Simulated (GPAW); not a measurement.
Two runs on CaC2 (I4/mmm).

```xyz
3
Lattice="-1.9343 1.9343 3.2021 1.9343 -1.9343 3.2021 1.9343 1.9343 -3.2021" Properties=species:S:1:pos:R:3 pbc="T T T"
Ca    0.0000    0.0000    0.0000
C     0.0000    0.0000    3.8290
C     0.0000    0.0000    2.5752
```

The cell and positions are those that the Materials Project relaxed with its own functionals (PBE, PBE+U or r2SCAN), kept fixed.

The first (GPAW, G0W0 on LDA, PAW, 4×4×4 mesh, 143 bands, screening to 120 eV, Godby-Needs plasmon pole) moved the gap on the mesh from 1.19 eV to 3.07 eV.

**Question.** What gap does the second give (GPAW, G0W0 on LDA, extrapolated in the cutoff, PAW, 4×4×4 mesh, screening to 200 eV, Godby-Needs plasmon pole)?

3.30 eV, that is +0.23 eV from the first. 

These stock PAW sets were not made for GW.

In the G0W0, extrapolated in the cutoff run levels were corrected at 3 k points alone, so a gap called «on the mesh» is the least over those, and an edge elsewhere would be missed.

Wall times in the study that this comes from, which may hold more runs than are used here (GPAW, LDA, CaC2, 3 atoms, cutoff 600 eV), all on 4 MPI ranks of Arm Neoverse V1, shared host:

| run | k-mesh | bands | screening cutoff | frequencies | wall time |
| --- | --- | --- | --- | --- | --- |
| SCF | 8×8×8 | – | – | – | 14 s |
| states at fixed density | 4×4×4 | 317 | – | – | 31 s |
| G0W0 | 4×4×4 | 143 | 120 eV | plasmon pole | 71 s |
| G0W0 | 4×4×4 | – | 200 eV | plasmon pole | 8.1 min |

Each time is that of one step. Some steps read the files of earlier runs, which need not all be listed here.

[Paths, hosts, dates, memory and timing lines, banners, echoed tables and standing remarks are left out of the program output.]

[Logs are printed without paths, hosts, clocks, repeated set-up lines and the standing remarks that a program may print on its own settings, such as how far it seeks lower states.]

[Runs of the session that timed out or met a known fault of the program may be left out.]

[Hosts, paths, dates, database ids (printed as entryN), source tags and the programs' standing remarks are cut or masked in the printed files.]
